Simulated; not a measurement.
# Eu in Cmcm, not its usual structure: parallel and opposed starts

Aim: find out whether Eu in Cmcm, not its usual structure carries moments, and which collinear order costs least.

Calculated with an electronic-structure code; PBEsol with U = 6 eV on Eu f; plane-wave spin-polarised DFT, collinear, default PAW files, self-consistent single point.

This is not the structure that Eu takes at ambient pressure and room temperature (bcc); it is a model or a phase of other conditions.

### 1. Starting point

Symmetry: Cmcm, No. 63, orthorhombic system. The conventional cell has a = 3.994 Å, b = 6.959 Å, c = 6.341 Å, α = 90.00°, β = 90.00°, γ = 90.00°. Nearest to Eu lie 12 Eu at 3.90 to 4.01 Å.

### 2. Order 1, typed as ferro ++

The density is converged from the given moments; the state reached depends on that start.

All moments start parallel, the simplest order.

input.yaml reads:

```yaml
crystal:
  lattice:
    - [1.99706651, -3.47970938, 0.0]
    - [1.99706651, 3.47970938, 0.0]
    - [0.0, 0.0, 6.34072505]
  atoms:
    - { symbol: Eu, position: [0.83686714, 0.16313286, 0.25], spin: 7.0 }
    - { symbol: Eu, position: [0.16313286, 0.83686714, 0.75], spin: 7.0 }
magnetization:
  spin_polarized: true
kpoints:
  mp_grid: { grid: [12, 12, 6] }
hamiltonian:
  xc: pbesol
  hubbard:
    sites: [{ species: Eu, l: f, u_eff: 6.0 }]
    projectors: ortho-atomic
scf:
  occupations: { method: fermi_dirac, width: 0.1 }
  lower_state_search: "off"
checkpoint:
  write: ground.run
  compress: false
  write_wavefunctions: false
  write_every: 100000
```

Run with:

```
> dft run input.yaml --threads 4 --pin off --max-ram 8192MiB --backend cpu --events-out ev --progress --plain --runs-dir out
```

Numbers of over 12 decimals in the logs are rounded to 6 here.

Log:

```text
band count auto-derived: 30, from the close of a first SCF at 29 (N_el = 34.0; filled up to band 17; 29 by the electrons, moments and atoms)
Engine: dft, aarch64-unknown-linux-gnu
Pseudopotentials: kind: paw
Pseudopotential: Eu, paw, valence charge 17, recommended cutoff 420 eV (normal), Eu.paw
Functional definition: PBEsol
  exchange = pbesol_x
  correlation = pbesol_c
Crystal: 2 atoms, lattice volume = 88.126 Å³
Basis set: ecut = 420 eV, 1741 PW (Γ)
Bands: 29, of which v1, the nominal top of the filled ones, is band 17 counted from 1 (16 counted from 0)
Symmetry: 8 space group operations
Space group: Cmcm (ITA 63), of the structure as read, at distance tolerance 4.5e-5 Å
Magnetic group: BNS 63.457 (UNI 555), of the structure as read, at distance tolerance 4.5e-5 Å
k-points: 172 of 864
Non-local potential: Eu, projectors of the file, l = 0: 3, l = 1: 2, l = 2: 2, l = 3: 3
PAW form: soft (Blöchl's): semilocal exchange-correlation on the pseudo side does not see the compensation charge
PAW frozen core: Eu, regenerated for the run's functional, and the local potential with it (the file was generated under x = pbe(κ = 0.804, μ = 0.219515), c = pbe(β = 0.066725))
PAW one-centre angular grid: Eu, 590 points (default); XC on 64 Gauss nodes
Initial density: superposition of atomic densities (chi_scale 0.1, normalization cell)
Starting moments: Σ|m| = 14 μB on 2 of 2 sites
Initial wavefunctions: pseudopotential atomic-orbital guess
Functional: x = pbesol(κ = 0.804, μ = 0.123457), c = pbesol(β = 0.046)
SCF iter   1: F=—  HF=-17325.111996 eV  |F-HF|=—  |Δ(HF+E_count)|=         —  Δρ=3.13e-1 (↑3.13e-1 ↓2.32e-1)  dr2=5.42e0  dr2_m=5.99e1  M=16.131 μB ∫|m|=16.131 μB  β_m=1.00  ethr=3.10e-3  ⟨swp⟩=4.9  Hψ=32233  notcnv=0
preconditioner: auto → Kerker (q_TF=auto, 2.328 Å⁻¹)  [metal: Δε(μ)=0.003 eV  Ē_g=10.541 eV  σ=0.100 eV  W_gap=0.01  n_scr=22 (ndim 8)  ℏωp=19.4 eV  f_vac=0.000  D(μ)=3.18/eV (n_scr^D=22)]
spin=Collinear: Kerker preconditioning applied to the charge; magnetization (m = ρ↑ − ρ↓) channel mixes plain (no charge-response kernel on spin).
SCF iter   2: F=—  HF=-17312.179642 eV  |F-HF|=—  |Δ(HF+E_count)|=    1.29e1  Δρ=5.67e-2 (↑5.67e-2 ↓1.99e-2)  dr2=1.30e0  dr2_m=1.12e0  M=15.801 μB ∫|m|=15.801 μB  β_m=1.00  ethr=3.10e-3  ⟨swp⟩=3.6  Hψ=29079  notcnv=0  defer=245
SCF iter   3: F=—  HF=-17316.679810 eV  |F-HF|=—  |Δ(HF+E_count)|=    4.50e0  Δρ=1.18e-2 (↑1.18e-2 ↓3.34e-3)  dr2=1.79e-1  dr2_m=2.12e-2  M=15.556 μB ∫|m|=15.556 μB  β_m=1.00  ethr=3.10e-3  ⟨swp⟩=5.3  Hψ=33892  notcnv=0  defer=502
SCF iter   4: F=—  HF=-17322.019147 eV  |F-HF|=—  |Δ(HF+E_count)|=    5.34e0  Δρ=8.26e-3 (↑8.26e-3 ↓3.04e-3)  dr2=2.09e-2  dr2_m=2.14e-2  M=15.401 μB ∫|m|=15.401 μB  β_m=0.30  ethr=5.28e-4  ⟨swp⟩=4.7  Hψ=28222  notcnv=0  defer=528
SCF iter   5: F=—  HF=-17325.648254 eV  |F-HF|=—  |Δ(HF+E_count)|=    3.63e0  Δρ=5.41e-3 (↑4.25e-3 ↓5.41e-3)  dr2=3.62e-3  dr2_m=1.67e-2  M=15.353 μB ∫|m|=15.353 μB  β_m=0.30  ethr=6.15e-5  ⟨swp⟩=2.8  Hψ=21920  notcnv=0  defer=547
SCF iter   6: F=—  HF=-17327.045698 eV  |F-HF|=—  |Δ(HF+E_count)|=    1.40e0  Δρ=7.08e-3 (↑7.08e-3 ↓5.05e-3)  dr2=5.08e-3  dr2_m=2.86e-2  M=15.312 μB ∫|m|=15.312 μB  β_m=0.30  ethr=1.07e-5  ⟨swp⟩=4.2  Hψ=26765  notcnv=0  defer=574
SCF iter   7: F=—  HF=-17327.759363 eV  |F-HF|=—  |Δ(HF+E_count)|=   7.14e-1  Δρ=4.81e-3 (↑3.90e-3 ↓4.81e-3)  dr2=9.58e-4  dr2_m=1.51e-2  M=15.296 μB ∫|m|=15.296 μB  β_m=0.30  ethr=1.07e-5  ⟨swp⟩=2.6  Hψ=19803  notcnv=0  defer=544
SCF iter   8: F=—  HF=-17328.052148 eV  |F-HF|=—  |Δ(HF+E_count)|=   2.93e-1  Δρ=3.82e-3 (↑3.82e-3 ↓3.81e-3)  dr2=6.33e-5  dr2_m=1.17e-2  M=15.277 μB ∫|m|=15.277 μB  β_m=0.30  ethr=2.82e-6  ⟨swp⟩=3.4  Hψ=20728  notcnv=0  defer=544
SCF iter   9: F=—  HF=-17328.194427 eV  |F-HF|=—  |Δ(HF+E_count)|=   1.42e-1  Δρ=3.03e-3 (↑3.00e-3 ↓3.03e-3)  dr2=3.21e-5  dr2_m=7.35e-3  M=15.264 μB ∫|m|=15.264 μB  β_m=0.30  ethr=1.86e-7  ⟨swp⟩=3.1  Hψ=24126  notcnv=0  defer=556
SCF iter  10: F=—  HF=-17328.266335 eV  |F-HF|=—  |Δ(HF+E_count)|=   7.19e-2  Δρ=2.48e-3 (↑2.22e-3 ↓2.48e-3)  dr2=1.00e-4  dr2_m=4.44e-3  M=15.252 μB ∫|m|=15.252 μB  β_m=0.30  ethr=9.43e-8  ⟨swp⟩=3.0  Hψ=21472  notcnv=0  defer=555
[...]
spin-set hold released at iteration 10 (site moments contracting): the magnetisation degrees of freedom join the quasi-Newton model from the next iteration; the mixer history was flushed
SCF iter  11: F=—  HF=-17328.302048 eV  |F-HF|=—  |Δ(HF+E_count)|=   3.57e-2  Δρ=1.98e-3 (↑1.78e-3 ↓1.98e-3)  dr2=6.30e-5  dr2_m=2.85e-3  M=15.242 μB ∫|m|=15.242 μB  β_m=0.64  ethr=9.43e-8  ⟨swp⟩=3.1  Hψ=20219  notcnv=0  defer=554
SCF iter  12: F=—  HF=-17328.339042 eV  |F-HF|=—  |Δ(HF+E_count)|=   3.70e-2  Δρ=4.44e-4 (↑4.44e-4 ↓3.64e-4)  dr2=1.57e-5  dr2_m=1.31e-4  M=15.208 μB ∫|m|=15.208 μB  β_m=0.82  ethr=9.43e-8  ⟨swp⟩=3.4  Hψ=27576  notcnv=0  defer=553
SCF iter  13: F=—  HF=-17328.339192 eV  |F-HF|=—  |Δ(HF+E_count)|=   1.51e-4  Δρ=9.59e-5 (↑9.51e-5 ↓9.59e-5)  dr2=1.15e-5  dr2_m=5.40e-6  M=15.197 μB ∫|m|=15.197 μB  β_m=0.88  ethr=4.63e-8  ⟨swp⟩=2.4  Hψ=17274  notcnv=0  defer=556
SCF iter  14: F=—  HF=-17328.339225 eV  |F-HF|=—  |Δ(HF+E_count)|=   3.24e-5  Δρ=1.10e-4 (↑1.10e-4 ↓4.46e-5)  dr2=1.16e-5  dr2_m=3.27e-6  M=15.190 μB ∫|m|=15.190 μB  β_m=0.72  ethr=3.37e-8  ⟨swp⟩=2.1  Hψ=15953  notcnv=0  defer=553
SCF iter  15: F=—  HF=-17328.339226 eV  |F-HF|=—  |Δ(HF+E_count)|=   9.60e-7  Δρ=3.94e-5 (↑3.94e-5 ↓3.13e-5)  dr2=2.80e-6  dr2_m=7.46e-7  M=15.188 μB ∫|m|=15.188 μB  β_m=0.86  ethr=3.37e-8  ⟨swp⟩=2.1  Hψ=14286  notcnv=0  defer=553
SCF iter  16: F=—  HF=-17328.339232 eV  |F-HF|=—  |Δ(HF+E_count)|=   5.91e-6  Δρ=9.60e-6 (↑9.60e-6 ↓6.75e-6)  dr2=2.60e-7  dr2_m=2.50e-8  M=15.182 μB ∫|m|=15.182 μB  β_m=0.93  ethr=8.24e-9  ⟨swp⟩=2.6  Hψ=14735  notcnv=0  defer=553
SCF iter  17: F=-17328.339232 eV  HF=-17328.339232 eV  |F-HF|=6.97e-9  |Δ(HF+E_count)|=   6.78e-8  Δρ=2.26e-6 (↑2.09e-6 ↓2.26e-6)  dr2=1.23e-8  dr2_m=2.13e-9  M=15.181 μB ∫|m|=15.181 μB  ethr=2.94e-10  ⟨swp⟩=10.3  Hψ=52711  notcnv=0
SCF 1, on 29 bands, converged in 17 iterations: F = -17328.339232 eV; the run's SCF on all bands comes behind
  greatest PAW one-centre occupation: 1.002 electrons in one spin orbital (limit 2), on the Eu atom at site 1 (counted from 0), in its partial waves of l = 0
The result of the SCF on 29 bands, without forces or a stress, told ahead of the SCF on all bands, whose result is the run's:
SCF converged after 17 iterations
Magnetization: 15.1813 μB (24.5906 up, 9.4094 down)
Absolute magnetization: 15.1813 μB (∫|ρ↑−ρ↓|, with the PAW one-centre terms)
Spin contamination: 0.0081 ħ² per cell (⟨S²⟩ above its minimum at these occupations)
Per-site moments (μB) at R_I (Å): [(7.265764, 1.608587), (7.265764, 1.608587)]
Free energy (F): -17328.339232 eV
Harris-Foulkes:  -17328.339232 eV  (|F-HF|=6.97e-9)
Internal energy: -17328.246530 eV  (E = F + TS)
E sigma→0 (E₀):  -17328.292881 eV
Entropy (-TS):   -0.092702 eV (-46.351 meV/atom)
Fermi energy:    8.448604 eV
--- Per-component energies (eV) ---
  E_band       = -131.508473
  E_kinetic    = 694.590980
  E_local      = -4429.152511  (includes V_loc(G=0)·N_el)
  E_nonlocal   = 973.263831
  E_hartree    = 1765.697332
  E_xc         = -345.899657
  E_vxc        = -397.019615  (∫ρ·V_xc dr)
  E_hubbard    = 0.235930  (on-site DFT+U / exact-exchange correction)
  E_vhub       = -41.297499  (the Hubbard potential's part of the band-sum identity)
  E_paw        = -12585.784992  (= ΣΔE_a)
  E_vpaw       = -463.293654  (= ΣTr[D̂ρ^β])
  E_aug_tail   = -0.000000  (compensation charges beyond the density's cutoff)
  E_ewald      = -3402.371105
  E_core_change = 1.173662  (= ΣΔE_core)
  E_smearing   = -0.092702  (= −TS)
  E_closure    = -0.000000  (closes the sum)
  Σ components = -17328.339232   (vs F -17328.339232, Δ=0.00e0)
--- Band table (eV; the first three rows and the last of 344) ---
  k-point 0 ↑: bands = [... 13 lower, 6.0257, 6.0383, 6.0468, 6.0618, 6.0618, 6.0738, 6.1206, 6.1268, ... 8 higher]
  k-point 1 ↑: bands = [... 13 lower, 6.0075, 6.0428, 6.0453, 6.0665, 6.0727, 6.0746, 6.1352, 6.1396, ... 8 higher]
  k-point 2 ↑: bands = [... 13 lower, 6.0100, 6.0153, 6.0167, 6.0634, 6.1051, 6.1120, 6.1163, 6.1482, ... 8 higher]
  k-point 171 ↓: bands = [... 13 lower, 10.6472, 12.3787, 12.3787, 14.5695, 14.5695, 15.0501, 15.0501, 15.7464, ... 8 higher]
Bands: 30, of which v1, the nominal top of the filled ones, is band 17 counted from 1 (16 counted from 0)
Initial density: handed on by an earlier stage of this run
Starting moments: Σ|m| = 14 μB on 2 of 2 sites; this step starts from the density that it was given
iter 1 solved again at ethr=1.65e-8 eV; its pass at ethr=3.10e-3 eV (dr2=5.60e-6 eV) is discarded
SCF iter   1: F=—  HF=-17328.339232 eV  |F-HF|=—  |Δ(HF+E_count)|=         —  Δρ=2.27e-6 (↑2.00e-6 ↓2.27e-6)  dr2=1.23e-8  dr2_m=2.00e-9  M=15.181 μB ∫|m|=15.181 μB  β_m=0.30  ethr=1.65e-8  ⟨swp⟩=5.3  Hψ=82719  notcnv=0
preconditioner: auto → Kerker (q_TF=auto, 2.328 Å⁻¹)  [metal: Δε(μ)=0.004 eV  Ē_g=13.642 eV  σ=0.100 eV  W_gap=0.01  n_scr=22 (ndim 8)  ℏωp=21.7 eV  f_vac=0.000  D(μ)=2.84/eV (n_scr^D=22)]
spin=Collinear: Kerker preconditioning applied to the charge; magnetization (m = ρ↑ − ρ↓) channel mixes plain (no charge-response kernel on spin).
SCF iter   2: F=-17328.339232 eV  HF=-17328.339232 eV  |F-HF|=6.97e-9  |Δ(HF+E_count)|=   5.91e-8  Δρ=1.95e-6 (↑1.36e-6 ↓1.95e-6)  dr2=7.24e-9  dr2_m=1.44e-9  M=15.181 μB ∫|m|=15.181 μB  ethr=3.60e-11  ⟨swp⟩=5.9  Hψ=30834  notcnv=0
SCF 2 converged in 2 iterations: F = -17328.339232 eV  dr2 = 7.24e-9
SCF converged after 19 iterations (17 of them on 29 bands)
Magnetization: 15.1813 μB (24.5907 up, 9.4093 down)
Absolute magnetization: 15.1813 μB (∫|ρ↑−ρ↓|, with the PAW one-centre terms)
Spin contamination: 0.0081 ħ² per cell (⟨S²⟩ above its minimum at these occupations)
Per-site moments (μB) at R_I (Å): [(7.265774, 1.608587), (7.265774, 1.608587)]
Free energy (F): -17328.339232 eV
Harris-Foulkes:  -17328.339232 eV  (|F-HF|=6.97e-9)
Internal energy: -17328.246529 eV  (E = F + TS)
E sigma→0 (E₀):  -17328.292880 eV
Entropy (-TS):   -0.092703 eV (-46.351 meV/atom)
Fermi energy:    8.448597 eV
--- Per-component energies (eV) ---
  E_band       = -131.509224
  E_kinetic    = 694.591099
  E_local      = -4429.154212  (includes V_loc(G=0)·N_el)
  E_nonlocal   = 973.264172
  E_hartree    = 1765.698641
  E_xc         = -345.899685
  E_vxc        = -397.019648  (∫ρ·V_xc dr)
  E_hubbard    = 0.235925  (on-site DFT+U / exact-exchange correction)
  E_vhub       = -41.297494  (the Hubbard potential's part of the band-sum identity)
  E_paw        = -12585.785026  (= ΣΔE_a)
  E_vpaw       = -463.293684  (= ΣTr[D̂ρ^β])
  E_aug_tail   = -0.000000  (compensation charges beyond the density's cutoff)
  E_ewald      = -3402.371105
  E_core_change = 1.173662  (= ΣΔE_core)
  E_smearing   = -0.092703  (= −TS)
  E_closure    = 0.000000  (closes the sum)
  Σ components = -17328.339232   (vs F -17328.339232, Δ=0.00e0)
--- Band table (eV; the first three rows and the last of 344) ---
  k-point 0 ↑: bands = [... 13 lower, 6.0257, 6.0383, 6.0467, 6.0618, 6.0618, 6.0738, 6.1205, 6.1268, ... 9 higher]
  k-point 1 ↑: bands = [... 13 lower, 6.0075, 6.0428, 6.0453, 6.0665, 6.0726, 6.0746, 6.1352, 6.1395, ... 9 higher]
  k-point 2 ↑: bands = [... 13 lower, 6.0099, 6.0153, 6.0167, 6.0633, 6.1051, 6.1119, 6.1163, 6.1481, ... 9 higher]
  k-point 171 ↓: bands = [... 13 lower, 10.6472, 12.3787, 12.3787, 14.5695, 14.5695, 15.0501, 15.0501, 15.7464, ... 9 higher]
Occupation matrices written to <dir>
```

Wall time 77 s (4 threads of Arm Neoverse N1, shared host); peak memory 0.97 GiB; 4.5 min of CPU time.

Site moment by atom:

```
atom  site moment (μB)
 Eu1              7.27
 Eu2              7.27
```

The run ends ferromagnetic, with moments up to 7.27 μB.

### 3. Run 2 (antiferro +−)

Now an order with opposed moments, at the same cutoff and smearing.

input.yaml, as its differences from that of step 2:

```diff
@@ -7,3 +7,3 @@
     - { symbol: Eu, position: [0.83686714, 0.16313286, 0.25], spin: 7.0 }
-    - { symbol: Eu, position: [0.16313286, 0.83686714, 0.75], spin: 7.0 }
+    - { symbol: Eu, position: [0.16313286, 0.83686714, 0.75], spin: -7.0 }
 magnetization:
```

Log:

```text
[...]
Crystal: 2 atoms, lattice volume = 88.126 Å³
Basis set: ecut = 420 eV, 1741 PW (Γ)
Bands: 29, of which v1, the nominal top of the filled ones, is band 17 counted from 1 (16 counted from 0)
Symmetry: 4 space group operations
[...]
k-points: 172 of 864 (time reversal used)
[...]
Starting moments: Σ|m| = 14 μB on 2 of 2 sites
Starting magnetic order: antiferromagnet; an inversion exchanges its spin sublattices: spin-degenerate at every k-point
[...]
SCF iter   1: F=—  HF=-17324.994273 eV  |F-HF|=—  |Δ(HF+E_count)|=         —  Δρ=2.76e-1 (↑2.76e-1 ↓2.76e-1)  dr2=5.35e0  dr2_m=6.00e1  M=-0.000 μB ∫|m|=15.066 μB  β_m=1.00  ethr=3.10e-3  ⟨swp⟩=4.8  Hψ=35169  notcnv=0
[...]
SCF iter  12: F=-17328.272670 eV  HF=-17328.272670 eV  |F-HF|=1.26e-8  |Δ(HF+E_count)|=   5.76e-8  Δρ=2.65e-6 (↑2.65e-6 ↓2.65e-6)  dr2=2.91e-8  dr2_m=1.33e-9  M=-0.000 μB ∫|m|=14.533 μB  ethr=2.94e-10  ⟨swp⟩=18.9  Hψ=61028  notcnv=0
SCF 1, on 29 bands, converged in 12 iterations: F = -17328.272670 eV; the run's SCF on all bands comes behind
[...]
SCF converged after 12 iterations
Magnetization: -0.0000 μB (17.0000 up, 17.0000 down)
Absolute magnetization: 14.5325 μB (∫|ρ↑−ρ↓|, with the PAW one-centre terms)
[...]
Per-site moments (μB) at R_I (Å): [(7.105601, 1.608587), (-7.105601, 1.608587)]
Free energy (F): -17328.272670 eV
[...]
Internal energy: -17328.185513 eV  (E = F + TS)
E sigma→0 (E₀):  -17328.229092 eV
Entropy (-TS):   -0.087157 eV (-43.578 meV/atom)
Fermi energy:    8.478665 eV
[...]
--- Band table (eV; the first three rows and the last of 344) ---
  k-point 0 ↑: bands = [... 13 lower, 6.1023, 6.1042, 6.1728, 7.2813, 9.6110, 10.5218, 10.6035, 11.0933, ... 8 higher]
  k-point 1 ↑: bands = [... 13 lower, 6.1028, 6.1048, 6.1728, 7.1101, 9.5551, 10.4763, 10.5498, 10.9352, ... 8 higher]
  k-point 2 ↑: bands = [... 13 lower, 6.1034, 6.1059, 6.1728, 6.6060, 9.5983, 10.4186, 10.4745, 10.5489, ... 8 higher]
  k-point 171 ↓: bands = [... 13 lower, 6.1256, 6.1278, 7.3309, 7.5412, 8.9850, 9.4579, 9.8776, 10.4414, ... 8 higher]
Bands: 30, of which v1, the nominal top of the filled ones, is band 17 counted from 1 (16 counted from 0)
[...]
SCF iter   2: F=-17328.272670 eV  HF=-17328.272670 eV  |F-HF|=1.14e-8  |Δ(HF+E_count)|=   1.02e-8  Δρ=2.32e-6 (↑2.32e-6 ↓2.32e-6)  dr2=1.99e-8  dr2_m=1.07e-9  M=-0.000 μB ∫|m|=14.533 μB  ethr=8.60e-11  ⟨swp⟩=9.1  Hψ=39079  notcnv=0
SCF 2 converged in 2 iterations: F = -17328.272670 eV  dr2 = 1.99e-8
SCF converged after 14 iterations (12 of them on 29 bands)
Magnetization: -0.0000 μB (17.0000 up, 17.0000 down)
Absolute magnetization: 14.5325 μB (∫|ρ↑−ρ↓|, with the PAW one-centre terms)
[...]
Per-site moments (μB) at R_I (Å): [(7.105601, 1.608587), (-7.105601, 1.608587)]
Free energy (F): -17328.272670 eV
[...]
Internal energy: -17328.185513 eV  (E = F + TS)
E sigma→0 (E₀):  -17328.229092 eV
Entropy (-TS):   -0.087157 eV (-43.578 meV/atom)
Fermi energy:    8.478670 eV
[...]
--- Band table (eV; the first three rows and the last of 344) ---
  k-point 0 ↑: bands = [... 13 lower, 6.1024, 6.1043, 6.1729, 7.2814, 9.6110, 10.5218, 10.6035, 11.0933, ... 9 higher]
  k-point 1 ↑: bands = [... 13 lower, 6.1028, 6.1049, 6.1729, 7.1101, 9.5551, 10.4763, 10.5498, 10.9352, ... 9 higher]
  k-point 2 ↑: bands = [... 13 lower, 6.1035, 6.1060, 6.1729, 6.6060, 9.5983, 10.4186, 10.4746, 10.5489, ... 9 higher]
  k-point 171 ↓: bands = [... 13 lower, 6.1256, 6.1278, 7.3309, 7.5412, 8.9850, 9.4580, 9.8776, 10.4414, ... 9 higher]
Occupation matrices written to <dir>
```

Elapsed: 1.8 min, on 4 threads; peak memory 1 GiB; 6.8 min of CPU time.

Site moment by atom:

```
atom  site moment (μB)
 Eu1              7.11
 Eu2             -7.11
```

The run ends antiferromagnetic, with moments up to 7.11 μB, 33.3 meV an atom above the first run in free energy.

### 4. Run 3 (antiferro q=(0,1/2,1/2) +−+−)

Wavevectors q are in fractions of the reciprocal vectors of the first cell as typed.

The cell is doubled to 4 atoms to hold this order.

input.yaml, the sections that differ from step 3:

```yaml
crystal:
  lattice:
    - [1.99706651, -3.47970938, 0.0]
    - [3.99413302, 6.95941876, 0.0]
    - [1.99706651, 3.47970938, 6.34072505]
  atoms:
    - { symbol: Eu, position: [0.83686714, 0.95656643, 0.25], spin: 7.0 }
    - { symbol: Eu, position: [0.83686714, 0.45656643, 0.25], spin: -7.0 }
    - { symbol: Eu, position: [0.16313286, 0.04343357, 0.75], spin: 7.0 }
    - { symbol: Eu, position: [0.16313286, 0.54343357, 0.75], spin: -7.0 }
kpoints:
  mp_grid: { grid: [11, 7, 6] }
# magnetization, hamiltonian, scf, checkpoint: as in step 3
```

Log:

```text
[...]
Crystal: 4 atoms, lattice volume = 176.252 Å³
Basis set: ecut = 420 eV, 3465 PW (Γ)
Bands: 58, of which v1, the nominal top of the filled ones, is band 34 counted from 1 (33 counted from 0)
Symmetry: 2 space group operations
[...]
k-points: 232 of 462
[...]
Starting moments: Σ|m| = 28 μB on 4 of 4 sites
[...]
k-point 0 ↑: bands = [... 30 lower, 6.1281, 7.1973, 7.5110, 7.5210, 9.0666, 9.1478, 9.5915, 10.1803, ... 21 higher]
  k-point 1 ↑: bands = [... 30 lower, 6.1440, 7.0251, 7.3600, 7.7784, 8.8956, 8.9696, 9.5592, 10.2875, ... 21 higher]
  k-point 2 ↑: bands = [... 30 lower, 6.1608, 6.5210, 7.3519, 7.9690, 8.5477, 8.8253, 9.6341, 10.3064, ... 21 higher]
  k-point 231 ↓: bands = [... 30 lower, 7.0577, 7.5379, 7.7738, 8.2037, 8.4766, 8.8548, 9.1438, 9.2698, ... 21 higher]
Occupation matrices written to <dir>
[key lines of the parts left out:]
SCF converged after 15 iterations (12 of them on 58 bands)
Magnetization: 0.0000 μB (34.0000 up, 34.0000 down)
Free energy (F): -34656.539558 eV
Fermi energy:    8.479527 eV
```

Elapsed: 3.6 min, on 4 threads; peak memory 3.4 GiB.

Site moment by atom:

```
atom  site moment (μB)
 Eu1              7.10
 Eu2             -7.10
 Eu3              7.10
 Eu4             -7.10
```

The run ends antiferromagnetic, with moments up to 7.10 μB, 34.7 meV an atom above the first run in free energy.

### 5. Run 4 (antiferro q=(0,1/2,0) +−−+)

A self-consistent run from these starting moments shows which magnetic state they lead to.

This order needs a doubled cell of 4 atoms.

This run holds the same structure in another cell (c 7.503 → 6.341 Å, α 57.7 → 90.0°, β 105.6 → 90.0°).

input.yaml, the sections that differ from step 4:

```yaml
crystal:
  lattice:
    - [1.99706651, -3.47970938, 0.0]
    - [3.99413302, 6.95941876, 0.0]
    - [0.0, 0.0, 6.34072505]
  atoms:
    - { symbol: Eu, position: [0.83686714, 0.08156643, 0.25], spin: 7.0 }
    - { symbol: Eu, position: [0.83686714, 0.58156643, 0.25], spin: -7.0 }
    - { symbol: Eu, position: [0.16313286, 0.41843357, 0.75], spin: -7.0 }
    - { symbol: Eu, position: [0.16313286, 0.91843357, 0.75], spin: 7.0 }
kpoints:
  mp_grid: { grid: [12, 6, 6] }
# magnetization, hamiltonian, scf, checkpoint: as in step 4
```

Log:

```text
[...]
Crystal: 4 atoms, lattice volume = 176.252 Å³
Basis set: ecut = 420 eV, 3467 PW (Γ)
Bands: 58, of which v1, the nominal top of the filled ones, is band 34 counted from 1 (33 counted from 0)
Symmetry: 4 space group operations
[...]
k-points: 152 of 432
[...]
Starting moments: Σ|m| = 28 μB on 4 of 4 sites
[...]
k-point 0 ↑: bands = [... 30 lower, 6.1571, 7.1828, 7.4147, 8.0560, 8.3483, 8.9171, 9.4984, 10.4199, ... 21 higher]
  k-point 1 ↑: bands = [... 30 lower, 6.1564, 7.0199, 7.3596, 8.0029, 8.5638, 8.8531, 9.5114, 10.4291, ... 21 higher]
  k-point 2 ↑: bands = [... 30 lower, 6.1519, 6.5140, 7.3567, 7.7916, 8.9225, 8.9688, 9.6205, 10.1334, ... 21 higher]
  k-point 151 ↓: bands = [... 30 lower, 7.6416, 7.6416, 8.0335, 8.0335, 8.9608, 8.9608, 9.4058, 9.4058, ... 21 higher]
Occupation matrices written to <dir>
[key lines of the parts left out:]
SCF converged after 15 iterations (12 of them on 58 bands)
Magnetization: 0.0000 μB (34.0000 up, 34.0000 down)
Free energy (F): -34656.568742 eV
Fermi energy:    8.477542 eV
```

It took 2.4 min on 4 threads; peak memory 2.4 GiB.

The run ends antiferromagnetic, with moments up to 7.13 μB, 27.4 meV an atom above the first run in free energy.

(Continued in part 2 of 2.)

[Logs and program files are shortened in this print: banners, set-up blocks, solver, clock and traceback lines can be left out without a mark of their own.]

[Logs are printed without paths, hosts, clocks, repeated set-up lines and the standing remarks that a program may print on its own settings, such as how far it seeks lower states.]

[Hosts, paths, dates, database ids (printed as entryN), source tags and the programs' standing remarks are cut or masked in the printed files.]

[Where a cell is said to come from a database of computed structures, the database is the Materials Project.]
